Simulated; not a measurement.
# MgO (Fm-3m): Lu_Mg, q = 0, part 2 of 2

Aim: the structure, spin and electronic states of Lu_Mg in MgO (Fm-3m) with charge 0. The model is a cell of 54 host atoms with 1 Mg taken out and 1 Lu put in.

Plane-wave PAW DFT, r2SCAN; relaxation and single points of a defect supercell.

So far: Starting point; Relaxation, r2SCAN.

## (3) Single point on the relaxed structure

Level of this step: plane-wave PAW DFT, r2SCAN; single point of a neutral defect supercell on the structure relaxed with r2SCAN; PAW set soft_1.

Defect states can disperse in a cell of this size, so the energy is taken again at a 2×2×2 shifted mesh, on the relaxed structure. This run also reports how far each state near the gap is spread, and the spin density at the nuclei.

The sampling is now a 2×2×2 shifted mesh.

Contents of q0_M1.point/input.yaml:

```yaml
crystal:
  checkpoint: "../q0_M1.relax.run"
  host: checkpoint
basis:
  ecutwfc: 500
  xc_grid: 2
hamiltonian:
  xc: r2scan
  pseudopotentials: { kind: paw, paw: { folder: soft_1 } }
kpoints:
  mp_grid: { grid: [2, 2, 2], shift: [0.5, 0.5, 0.5] }
magnetization:
  spin_polarized: true
  initial_magnetization: 1
  spin_locking: { lock_magnetization: hard }
scf:
  occupations: { method: fermi_dirac, width: 0.01 }
  max_iter: 100
output:
  forces: true
  eigenvalues: true
  charged_corrections:
    epsilon: 3.24
    static_epsilon: 10.37
    defect_position: [0.666667, 0.666667, 0.333333]
  eigenstates: { localisation: true }
  populations: true
  efg: {}
checkpoint:
  read: "../q0_M1.relax.run"
  write: "../q0_M1.point.run"
  compress: false
  write_wavefunctions: false
  write_every: 100000
```

Run with:

```sh
$ dft run input.yaml --threads 4 --pin off --max-ram 7536MiB --backend cpu --events-out ev --progress --plain --runs-dir out
```

Numbers of over 12 decimals in the logs are rounded to 6 here.

The log of the run:

```text
[...]
crystal.checkpoint: the structure is that of <dir>, a `relax` run, at its step 6: its result, under r2scan at a charge of 0 e; 54 atoms read, 0 with a starting moment; crystal.structure_sha256 for this input is
Lu: projections on atomic orbitals take those of the free atom [Kr 4d10] 4f14 5s2 5p6 5d1 6s2, of charge +0.00 (hamiltonian.pseudopotentials.projection_atoms); the dataset's partial waves leave at most 4.6e-5 of an orbital's norm unspanned inside its sphere
Lu: output.efg is read without spin–orbit coupling, which moves field gradients at and beside such atoms by some per cent and up to a factor of two; PAW files take it under magnetization.noncollinear and magnetization.spin_orbit
[...]
Crystal: 54 atoms, lattice volume = 502.776 Å³
Basis set: ecut = 500 eV, 12675 PW (Γ), exchange–correlation on 144×144×144 points (8 copies of the dense FFT grid, shifted against one another)
Bands: 278, of which v1, the nominal top of the filled ones, is band 224 counted from 1 (223 counted from 0)
Symmetry: 1 space group operations
[...]
k-points: 4 of 8 (time reversal used)
[...]
Stability of the state it starts from, as read at its close in the collinear treatment: not read, because the mixer in use, unlike msr1, does not test its closes by its own steps (another_mixer); its run was given moments
Starting moments: Σ|m| = 1 μB on 54 of 54 sites; this step starts from the density that it was given
[...]
SCF iter   9: F=-80269.331174 eV  HF=-80269.331174 eV  |F-HF|=1.80e-8  |Δ(HF+E_count)|=   7.27e-8  Δρ=1.63e-6 (↑1.63e-6 ↓1.61e-6)  dr2=3.33e-8  dr2_τ=5.43e-10  dr2_m=3.88e-10  M=1.000 μB ∫|m|=1.014 μB  ethr=2.24e-11  ⟨swp⟩=3.6  Hψ=5734  notcnv=0
SCF 1 converged in 9 iterations: F = -80269.331174 eV  dr2 = 3.33e-8
[...]
this state was not tested for a lower state beside it, because the mixer in use, unlike msr1, does not test its closes by its own steps (another_mixer; see scf.mixing.algorithm and scf.lower_state_search)
SCF converged after 9 iterations
Magnetization: 1.0000 μB (224.0000 up, 223.0000 down)
Absolute magnetization: 1.0150 μB (∫|ρ↑−ρ↓|, with the PAW one-centre terms)
[...]
Per-site moments (μB) at R_I (Å): [(0.00398313, 0.852055), (0.010656, 0.852924), (0.00529603, 0.867741), [... 51 left out ...]
Free energy (F): -80269.331174 eV
[...]
Internal energy: -80269.331171 eV  (E = F + TS)
E sigma→0 (E₀):  -80269.331173 eV
Entropy (-TS):   -0.000003 eV (-0.000 meV/atom)
Fermi energy:    14.812624 (↑ 15.341837, ↓ 11.340159) eV
[...]
--- Forces (eV/Å), atoms counted from 1 ---
  atom   1  Mg    -0.00080864     0.00681530    -0.02751738
  atom   2  O     -0.00157976    -0.00165163     0.00604845
  [... 6 atoms left out ...]
  atom   9  Mg     0.01742030    -0.01677007    -0.00081683
  [... 3 atoms left out ...]
  atom  13  Mg     0.01599530    -0.00001344    -0.01748920
  [... 14 atoms left out ...]
  atom  28  O     -0.00084558     0.00109960    -0.06583365
  [... 3 atoms left out ...]
  atom  32  O     -0.00017198    -0.06481721    -0.00330074
  [... 1 atom left out ...]
  atom  34  O      0.06888131     0.00176472     0.00188445
  [... 9 atoms left out ...]
  atom  44  O     -0.06497968    -0.00053691     0.00052441
  atom  45  Mg     0.01439631    -0.00602646     0.01409680
  atom  46  O      0.00333619     0.06718864     0.00428567
  [... 3 atoms left out ...]
  atom  50  O      0.00572196    -0.00010397     0.06674058
  atom  51  Lu    -0.00116419    -0.00202166    -0.00161848
  [... 3 atoms left out ...]
  max |Σ_I F_I| component: 1.13e-2 eV/Å
--- PAW observables at the nuclei: V_zz in 10²¹ V/m², potentials from the cell's mean, atoms counted from 1 ---
  [... 16 lines on atoms farther from the defect left out ...]
  atom   9  Mg V_zz =    +0.239156   η = 0.3410   by run symmetry: allowed
            electrostatic potential = -1106.240469 V   contact ρ = 7811.970154 e/Å³   contact ρ_s (e/Å³): all electrons +0.499655, valence +0.489116
  [... 6 lines on atoms farther from the defect left out ...]
  atom  13  Mg V_zz =    +0.238839   η = 0.3332   by run symmetry: allowed
[...]
atom  28  O  V_zz =    -1.663487   η = 0.0233   by run symmetry: allowed
[...]
atom  32  O  V_zz =    -1.664471   η = 0.0235   by run symmetry: allowed
[...]
atom  34  O  V_zz =    -1.667338   η = 0.0227   by run symmetry: allowed
[...]
atom  44  O  V_zz =    -1.664990   η = 0.0225   by run symmetry: allowed
[...]
atom  45  Mg V_zz =    +0.272397   η = 0.4630   by run symmetry: allowed
[...]
atom  46  O  V_zz =    -1.667574   η = 0.0229   by run symmetry: allowed
[...]
atom  50  O  V_zz =    -1.666710   η = 0.0223   by run symmetry: allowed
[...]
atom  51  Lu V_zz =    +0.482286   η = 0.0250   by run symmetry: allowed
[...]
--- Band table (eV; the first three rows and the last of 8) ---
[...]
[... further k-points left out ...]
--- Löwdin populations: 54 sites ---
  site symbol       q [e]    m [muB]
     0     Mg      8.4485     0.0161
     1      O      7.4322     0.0139
  [... 6 atoms left out ...]
     8     Mg      8.4399     0.0232
  [... 3 atoms left out ...]
    12     Mg      8.4399     0.0232
  [... 14 atoms left out ...]
    27      O      7.2215     0.0150
  [... 3 atoms left out ...]
    31      O      7.2215     0.0150
  [... 1 atom left out ...]
    33      O      7.2213     0.0150
  [... 9 atoms left out ...]
    43      O      7.2216     0.0150
    44     Mg      8.4403     0.0236
    45      O      7.2213     0.0150
  [... 3 atoms left out ...]
    49      O      7.2214     0.0150
    50     Lu     24.4427     0.0533
  [... 3 atoms left out ...]
  spilling = 0.008027 (of n_electrons = 447.000000)
```

Run time: 2.6 min. Hardware: 4 threads of Arm Neoverse V1, shared host; peak memory 4 GiB; 9.8 min of CPU time.

The column dr2 measures how far the density is from self-consistency, as an energy; F and HF (Harris–Foulkes) agree once it is small.

Under r2SCAN at a 2×2×2 shifted mesh the largest force component on this structure is 0.07 eV/Å.

States next to the filling edge at the first k-point, on the run's own zero (eigenstates.tsv). The participation number counts the atoms that a state is spread over, of 54; bands count from 0.

| spin | band | energy (eV) | occupation | participation | largest share on | share |
| --- | --- | --- | --- | --- | --- | --- |
| down | 217 | 7.809 | 1.00 | 21.1 | Lu51 | 0.10 |
| down | 218 | 7.954 | 1.00 | 18.1 | Lu51 | 0.15 |
| down | 219 | 7.954 | 1.00 | 18.1 | Lu51 | 0.15 |
| down | 220 | 7.993 | 1.00 | 5.8 | Lu51 | 0.39 |
| down | 221 | 8.279 | 1.00 | 20.3 | Lu51 | 0.15 |
| down | 222 | 8.279 | 1.00 | 20.3 | Lu51 | 0.15 |
| down | 223 | 14.395 | 0.00 | 53.5 | O28 | 0.02 |
| down | 224 | 15.530 | 0.00 | 4.1 | Lu51 | 0.47 |
| down | 225 | 15.555 | 0.00 | 3.9 | Lu51 | 0.49 |
| down | 226 | 15.555 | 0.00 | 3.9 | Lu51 | 0.49 |
| down | 227 | 16.350 | 0.00 | 52.7 | O34 | 0.02 |
| up | 218 | 7.929 | 1.00 | 17.4 | Lu51 | 0.16 |
| up | 219 | 7.929 | 1.00 | 17.4 | Lu51 | 0.16 |
| up | 220 | 7.974 | 1.00 | 5.4 | Lu51 | 0.40 |
| up | 221 | 8.253 | 1.00 | 19.4 | Lu51 | 0.16 |
| up | 222 | 8.253 | 1.00 | 19.4 | Lu51 | 0.16 |
| up | 223 | 14.306 | 1.00 | 53.4 | O28 | 0.02 |
| up | 224 | 15.462 | 0.00 | 4.2 | Lu51 | 0.47 |
| up | 225 | 15.487 | 0.00 | 3.9 | Lu51 | 0.48 |
| up | 226 | 15.488 | 0.00 | 3.9 | Lu51 | 0.48 |
| up | 227 | 16.268 | 0.00 | 52.6 | O34 | 0.02 |
| up | 228 | 16.885 | 0.00 | 50.5 | O6 | 0.04 |

Löwdin populations of the atoms near the centre, and their excess over far atoms of the same element, which can also hold differences between inequivalent host sites (the log counts sites from 0):

```csv
atom,distance from the centre (Å),electrons,excess
Lu51,0.01,24.443,-
O44,2.16,7.222,-0.211
O50,2.16,7.221,-0.211
O46,2.16,7.221,-0.211
O32,2.16,7.222,-0.211
O28,2.16,7.222,-0.211
O34,2.17,7.221,-0.211
Mg13,3.03,8.440,-0.013
```

The atoms' spheres hold 0.45 of the 1 μB, none over 0.02 μB.

Contact couplings A = (2/3) μ0 ge μB gN μN ρs / (2S h), for each element's most abundant magnetic isotope:

```csv
atom,isotope,distance from the centre (Å),contact spin density (e/Å³),A (MHz)
Lu51,175Lu,0.01,5.69,430.4
O34,17O,2.17,0.992,-89.1
O50,17O,2.16,0.992,-89.1
O28,17O,2.16,0.991,-89.1
O32,17O,2.16,0.991,-89.0
O46,17O,2.16,0.991,-89.0
O44,17O,2.16,0.991,-89.0
O52,17O,3.64,0.990,-89.0
O26,17O,3.63,0.989,-88.9
O20,17O,3.64,0.926,-83.2
```

## (4) Summary of results

```json
{
 "charge": "0",
 "total moment": "1.00 μB, locked in the input",
 "energy gained in the first finished relaxation of this state as set up": "1.19 eV, from the randomly displaced start",
 "largest displacement from the ideal sites": "0.06 Å",
 "neighbours of Lu51": "O 2.16, O 2.16, O 2.16, O 2.16, O 2.16, O 2.16 Å",
 "move of Lu51 off its site": "0.00 Å",
 "states at the filling edge": "highest filled above lowest empty"
}
```

What this shows: At charge 0 the cell relaxes by 1.19 eV from its start (a figure that depends in part on that start) in its first finished relaxation; after the last one (r2SCAN) atoms stand up to 0.06 Å from the ideal sites. The energy fell by 1.195 eV from the randomly displaced start; against the sites as typed, O44 ends farthest off, by 0.06 Å, once the mean shift is taken out. Under r2SCAN at a 2×2×2 shifted mesh, the highest filled level lies above the lowest empty one, over k-points or spin channels, under a smearing of 0.01 eV. Under r2SCAN the spin or a carrier reads as spread out; as far as it is, those hyperfine couplings shrink as the cell grows and aren't those of a centre alone. Keep in mind: the images are only 8.9 Å apart; r2SCAN makes the gap too small and tends to spread out bound carriers; spin–orbit coupling, which can matter with heavy atoms, is left out.

[Logs are printed without paths, hosts, clocks, repeated set-up lines and the standing remarks that a program may print on its own settings, such as how far it seeks lower states.]

[Hosts, paths, dates, database ids (printed as entryN), source tags and the programs' standing remarks are cut or masked in the printed files.]

[A defect's name tells the site on which it was built; relaxed atoms can leave that site.]

[For some hosts the program warned that the k-mesh of the response run may be too coarse for force constants and the static dielectric constant; such warnings are not shown here.]
